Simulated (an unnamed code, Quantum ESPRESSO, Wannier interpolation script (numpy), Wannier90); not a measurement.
# GaBi: spin Hall conductivity from Wannier functions, part 2 of 2

How well does GaBi turn a charge current into a spin current?

Quantum ESPRESSO and Wannier90; PBE, plane waves, spinors with spin–orbit coupling; Wannier interpolation.

So far. Step 2 (SCF on spinors): The run, held to time reversal, converged; its Fermi energy lies at 8.00 eV on this program's zero.

**7. Check of the interpolation**

Level of this step: PBE plane-wave DFT on spinors with spin-orbit coupling, PseudoDojo norm-conserving fully relativistic potentials; Wannier interpolation (Wannier90).

Before any sum the model is held against the path.

w.win reads:

```
(the same file with)
geninterp = true
```

Run with:

```console
$ OMP_NUM_THREADS=1 postw90.x w > geninterp.out
```

Output:

```text
[excerpt: banners, tables of k-points and intermediate centres left out]
                                    SYSTEM
                                    ------
                              Lattice Vectors (Ang)
                    a_1     0.000000   3.182664   3.182664
                    a_2     3.182664   0.000000   3.182664
                    a_3     3.182664   3.182664   0.000000
                   Unit Cell Volume:      64.47665  (Ang^3)
                        Reciprocal-Space Vectors (Ang^-1)
                    b_1    -0.987095   0.987095   0.987095
                    b_2     0.987095  -0.987095   0.987095
                    b_3     0.987095   0.987095  -0.987095
 *----------------------------------------------------------------------------*
 |   Site       Fractional Coordinate          Cartesian Coordinate (Ang)     |
 +----------------------------------------------------------------------------+
 | ga   1   0.25000   0.25000   0.25000   |    1.59133   1.59133   1.59133    |
 | bi   1   0.00000   0.00000   0.00000   |    0.00000   0.00000   0.00000    |
 *----------------------------------------------------------------------------*
 *-------------------------------- POSTW90 -----------------------------------*
 |  Number of Wannier Functions               :                16             |
 |  Number of electrons per state             :                 1             |
 |  Scissor shift applied to conduction bands :             0.000             |
 |  Number of valence bands                   :       not defined             |
 |  Fermi energy (eV)                         :             0.000             |
 |  Output verbosity (1=low, 5=high)          :                 1             |
 |  Timing Level (1=low, 5=high)              :                 1             |
[... cut ...]
 |  Global interpolation k-points defined     :                 F             |
 *----------------------------------------------------------------------------*
 *----------------------------------------------------------------------------*
 *------------------------Generic Band Interpolation--------------------------*
 |  Compute Properties at given k-points      :                 T             |
 |  Calculate band gradients                  :                 F             |
 |  Write data into a single file             :                 T             |
 *----------------------------------------------------------------------------*
 *---------------------------------- K-MESH ----------------------------------*
 +----------------------------------------------------------------------------+
 |                    Distance to Nearest-Neighbour Shells                    |
 |                    ------------------------------------                    |
 |          Shell             Distance (Ang^-1)          Multiplicity         |
 |          -----             -----------------          ------------         |
 +----------------------------------------------------------------------------+
 | The b-vectors are chosen automatically                                     |
 | The following shells are used:                       1                     |
 +----------------------------------------------------------------------------+
 |                        Shell   # Nearest-Neighbours                        |
 |                        -----   --------------------                        |
 |                          1               8                                 |
 +----------------------------------------------------------------------------+
 | Completeness relation is fully satisfied [Eq. (B1), PRB 56, 12847 (1997)]  |
 +----------------------------------------------------------------------------+
 |                  b_k Vectors (Ang^-1) and Weights (Ang^2)                  |
 |                  ----------------------------------------                  |
 |            No.         b_k(x)      b_k(y)      b_k(z)        w_b           |
 |            ---        --------------------------------     --------        |
 +----------------------------------------------------------------------------+
 |                           b_k Directions (Ang^-1)                          |
 |                           -----------------------                          |
 |            No.           x           y           z                         |
 |            ---        --------------------------------                     |
 +----------------------------------------------------------------------------+
 Reading restart information from file w.chk :
 written on   at 22:09:28 ... done
 *---------------------------------------------------------------------------*
 |                      Generic Band Interpolation routines                  |
 *---------------------------------------------------------------------------*
 |                                All done.                                  |
 *---------------------------------------------------------------------------*
 *===========================================================================*
 *===========================================================================*
 All done: postw90 exiting
```

Wannier model against the run's bands. The electronic bands at the labelled points (eV, zero at the Fermi level; # counts the bands kept):

```tsv
point	#3	#4	#5	#6	#7	#8	#9	#10
Γ	-1.50	-1.50	0.64	0.64	0.64	0.64	2.51	2.51
halfway	-2.17	-2.17	-1.13	-1.13	1.20	1.20	2.10	2.10
X	-2.95	-2.95	-2.04	-2.04	0.92	0.92	1.05	1.05
halfway	-3.38	-2.81	-2.25	-2.07	0.79	0.98	1.79	2.00
U	-3.79	-2.90	-2.17	-1.90	0.78	1.02	3.26	3.70
halfway	-3.88	-2.85	-2.63	-2.25	2.19	3.00	3.53	3.77
K	-3.79	-2.90	-2.17	-1.90	0.78	1.02	3.26	3.70
halfway	-2.98	-2.12	-0.95	-0.62	1.17	1.61	3.52	3.59
Γ	-1.50	-1.50	0.64	0.64	0.64	0.64	2.51	2.51
halfway	-1.48	-1.48	-0.12	-0.12	0.17	0.17	3.33	3.33
L	-1.83	-1.83	-0.58	-0.58	-0.27	-0.27	3.62	3.62
```

The same for DFT:

```tsv
point	#3	#4	#5	#6	#7	#8	#9	#10
Γ	-1.50	-1.50	0.64	0.64	0.64	0.64	2.51	2.51
X	-2.95	-2.95	-2.04	-2.04	0.92	0.92	1.05	1.05
U	-3.92	-3.09	-2.15	-1.94	1.16	1.26	3.24	3.74
K	-3.92	-3.09	-2.15	-1.94	1.16	1.26	3.24	3.74
Γ	-1.50	-1.50	0.64	0.64	0.64	0.64	2.51	2.51
L	-1.83	-1.83	-0.58	-0.58	-0.27	-0.27	3.55	3.55
```

Read from the output:

| Property | Result |
| --- | --- |
| miss along the path near the Fermi energy, r.m.s. | 0.0847 eV |
| miss along the path near the Fermi energy, largest | 0.3803 eV |

**8. Sums over the zone**

Now the model is summed over the zone. Several meshes show the convergence; the finer ones use the symmetry of the state to skip equivalent points.

A script takes Wannier90's subspace and gauge as they are, with no iterations of its own, and reads the exact spin matrices. Pairs of states closer than 0.02 eV are damped in the spin and orbital sums (the key broadening serves the optics alone). Meshes are rounded to multiples of the Wannier mesh, and the results are averaged over the point group, which imposes its zeros and equalities. 

berry.in reads:

```
seed = w
model = wannier90
reduce_mesh = true
fermi_energy = 8.00348
temperature = 300
threads = 2
electrons = 8
meshes = 28 28 28  56 56 56  84 84 84
outer_window = -4.33 17.0
frozen_window = -4.33 10.77
broadening = 0.1
plane = -0.5 -0.0 -0.5  1 0 0  0 0 1
plane_points = 61
node_window = 0.2
node_mesh = 14
```

Run with:

```console
$ python berry.py berry.in
```

Output:

```text
Wannier interpolation of Berry-phase quantities

 bands 26, functions 16, k-points 64 (4 4 4), neighbours 8
 states in the outer window: 16 to 24; frozen: 9 to 12
 subspace: Omega_I = 31.7566 A^2 [...]; least singular value of the projections 3.38e-01; [...]; share on the trial orbitals 0.9758
 total spread 47.8512 A^2
   n      centre (A)                     spread (A^2)
   1    1.5913    1.5913    1.5913     1.9619
   2    1.5913    1.5913    1.5913     1.9619
   3    1.5913    1.5913    1.5913     3.4935
   4    1.5913    1.5913    1.5913     3.4935
   5    1.5913    1.5913    1.5913     3.4930
   6    1.5913    1.5913    1.5913     3.4930
[...]
sums are averaged over 48 operations of the point group (24 with time reversal)
 Fermi level of the model for 8 electrons at 300 K: 8.1646 eV (+161 meV from the typed one)
 model ready after 1 s

 anomalous Hall conductivity at the Fermi level (S/cm)
   mesh            T = 0: yz          zx          xy    |  T: yz          zx          xy       seconds   points summed
   28   28   28          0.0         0.0         0.0  |         0.0         0.0         0.0       5.9     21952
   56   56   56          0.0         0.0         0.0  |         0.0         0.0         0.0       1.9      6656
   84   84   84          0.0         0.0         0.0  |         0.0         0.0         0.0       5.0     18304
 mesh 28 28 28: spin Hall z:xy x:yz y:zx      58.8      58.8      58.8; orbital   -1116.9   -1116.9   -1116.9; Nernst   0.000   0.000   0.000
 mesh 56 56 56: spin Hall z:xy x:yz y:zx      69.4      69.4      69.4; orbital   -1105.3   -1105.3   -1105.3; Nernst   0.000   0.000   0.000
 mesh 84 84 84: spin Hall z:xy x:yz y:zx      61.4      61.4      61.4; orbital   -1112.4   -1112.4   -1112.4; Nernst   0.000   0.000   0.000
 largest part removed by the averaging on the shifted mesh 28 28 28 (noise of model and mesh): ahc 1, shc 19, ohc 30

 at the Fermi level, T = 300 K: states below 8.000, density of states 0.180 /eV a cell
[...]
plasma energies xx yy zz (eV):    2.356    2.356    2.356
[...]
spin Hall conductivity ((hbar/e) S/cm); rows current, columns field
   x         0.0        0.0        0.0
             0.0        0.0       61.4
             0.0      -61.4        0.0
   y         0.0        0.0      -61.4
             0.0        0.0        0.0
            61.4        0.0        0.0
   z         0.0       61.4        0.0
           -61.4        0.0        0.0
             0.0        0.0        0.0
 orbital (atom-centred) Hall conductivity ((hbar/e) S/cm); rows current, columns field
   x         0.0        0.0        0.0
             0.0        0.0    -1112.4
             0.0     1112.4        0.0
   y         0.0        0.0     1112.4
             0.0        0.0        0.0
         -1112.4        0.0        0.0
   z         0.0    -1112.4        0.0
          1112.4        0.0        0.0
             0.0        0.0        0.0
[...]
curvature map on 61 x 61 points: largest |Omega| x y z (A^2)       11.3        0.0       11.3

 touching points of neighbouring bands within 0.2 eV: 2 found (0 s; the search isn't exhaustive)
    k (fractional)              lower band  E-EF (eV)  Chern number
   0.1642   0.1642   0.1388        7      -0.045 line or unresolved
  -0.2053  -0.1852  -0.2053        7      -0.190 line or unresolved

 done after 15 s
```

Run time: 15 s. Hardware: 2 threads; peak memory 0.12 GiB; 29 s of CPU time.

The model misses the run's bands near the Fermi energy by more than 50 meV r.m.s. or 400 meV, so its sums are not taken as properties.

This step gave:

```
least singular value of the projections            : 0.3384
miss along the path near the Fermi energy, r.m.s.  : 0.0847 eV
miss along the path near the Fermi energy, largest : 0.3803 eV
```

**9. Spin Hall conductivity by postw90**

postw90 gives one component by its own formula, as a check of size and sign.

w.win reads:

```
(the same file with)
berry = true
berry_task = shc
shc_method = qiao
berry_kmesh = 28 28 28
shc_alpha = 1
shc_beta = 2
shc_gamma = 3
kubo_adpt_smr = false
kubo_smr_fixed_en_width = 0.02
fermi_energy_min = 7.0035
fermi_energy_max = 9.0035
fermi_energy_step = 0.1
```

Run with:

```console
$ OMP_NUM_THREADS=1 mpirun -n 2 postw90.x w > shc.out
```

Output:

```text
[excerpt: banners, tables of k-points and intermediate centres left out]
                                    SYSTEM
                                    ------
                              Lattice Vectors (Ang)
                    a_1     0.000000   3.182664   3.182664
                    a_2     3.182664   0.000000   3.182664
                    a_3     3.182664   3.182664   0.000000
                   Unit Cell Volume:      64.47665  (Ang^3)
                        Reciprocal-Space Vectors (Ang^-1)
                    b_1    -0.987095   0.987095   0.987095
                    b_2     0.987095  -0.987095   0.987095
                    b_3     0.987095   0.987095  -0.987095
 *----------------------------------------------------------------------------*
 |   Site       Fractional Coordinate          Cartesian Coordinate (Ang)     |
 +----------------------------------------------------------------------------+
 | ga   1   0.25000   0.25000   0.25000   |    1.59133   1.59133   1.59133    |
 | bi   1   0.00000   0.00000   0.00000   |    0.00000   0.00000   0.00000    |
 *----------------------------------------------------------------------------*
 *-------------------------------- POSTW90 -----------------------------------*
 |  Number of Wannier Functions               :                16             |
 |  Number of electrons per state             :                 1             |
 |  Scissor shift applied to conduction bands :             0.000             |
 |  Number of valence bands                   :       not defined             |
 |  Fermi energy     :      21 steps from    7.003 to    9.004 eV             |
 |  Output verbosity (1=low, 5=high)          :                 1             |
 |  Timing Level (1=low, 5=high)              :                 1             |
[... cut ...]
 +----------------------------------------------------------------------------+
 | Completeness relation is fully satisfied [Eq. (B1), PRB 56, 12847 (1997)]  |
 +----------------------------------------------------------------------------+
 |                  b_k Vectors (Ang^-1) and Weights (Ang^2)                  |
 |                  ----------------------------------------                  |
 |            No.         b_k(x)      b_k(y)      b_k(z)        w_b           |
 |            ---        --------------------------------     --------        |
 +----------------------------------------------------------------------------+
 |                           b_k Directions (Ang^-1)                          |
 |                           -----------------------                          |
 |            No.           x           y           z                         |
 |            ---        --------------------------------                     |
 +----------------------------------------------------------------------------+
 Reading restart information from file w.chk :
 written on   at 22:09:28 ... done
 Reading overlaps from w.mmn in get_AA_R
 Reading spin matrices from w.spn in get_SS_R : Created
 Reading spin matrices from w.spn in get_SHC_R : Created
 Reading overlaps from w.mmn in get_SHC_R
 Properties calculated in module  b e r r y
   * Spin Hall Conductivity
     Qiao's SHC (Phys.Rev.B 98.214402)
     Fermi energy scan
 Calculation started
   k-points       wall      diff
 Interpolation grid: 28 28 28
 Using fixed smearing
       fixed smearing width    0.020 eV
 Output data files related to Spin Hall conductivity:
   * w-shc-fermiscan.dat
 All done: postw90 exiting
```

T = 0 K, mesh [28, 28, 28]. Spin Hall conductivity, z:xy against shift of the Fermi energy, zero at the Fermi energy typed for the model:

```tsv
shift of the Fermi energy (eV)	spin Hall conductivity, z:xy ((hbar/e) S/cm)
-1.000	919
-0.900	855
-0.800	997
-0.700	749
-0.600	715
-0.500	578
-0.400	512
-0.300	462
-0.200	304
-0.100	267
0.000	647
0.100	59
0.200	150
0.300	62.2
0.400	6.8
0.500	7.9
0.600	-23.6
0.700	-71.7
0.800	-153
0.900	-102
1.000	-138
```

The scan is centred on the Fermi energy typed for the model. At zero temperature and on this coarse mesh it is a rough check.

**10. Results**

| Quantity | Value |
| --- | --- |
| Hall conductivities | none obtained |

What this shows: No Hall value is taken from this chain: the model missed its limits, as told above.

[Logs and program files are shortened in this print: banners, set-up blocks, solver, clock and traceback lines can be left out without a mark of their own.]

[Logs are printed without paths, hosts, clocks, repeated set-up lines and the standing remarks that a program may print on its own settings, such as how far it seeks lower states.]

[Hosts, paths, dates, database ids (printed as entryN), source tags and the programs' standing remarks are cut or masked in the printed files.]

[Where a cell is said to come from a database of computed structures, the database is the Materials Project.]

[Lattice constants of own cells that a recipe calls measured were typed without a cited source.]

[This study's Quantum ESPRESSO runs used version 7.5.]
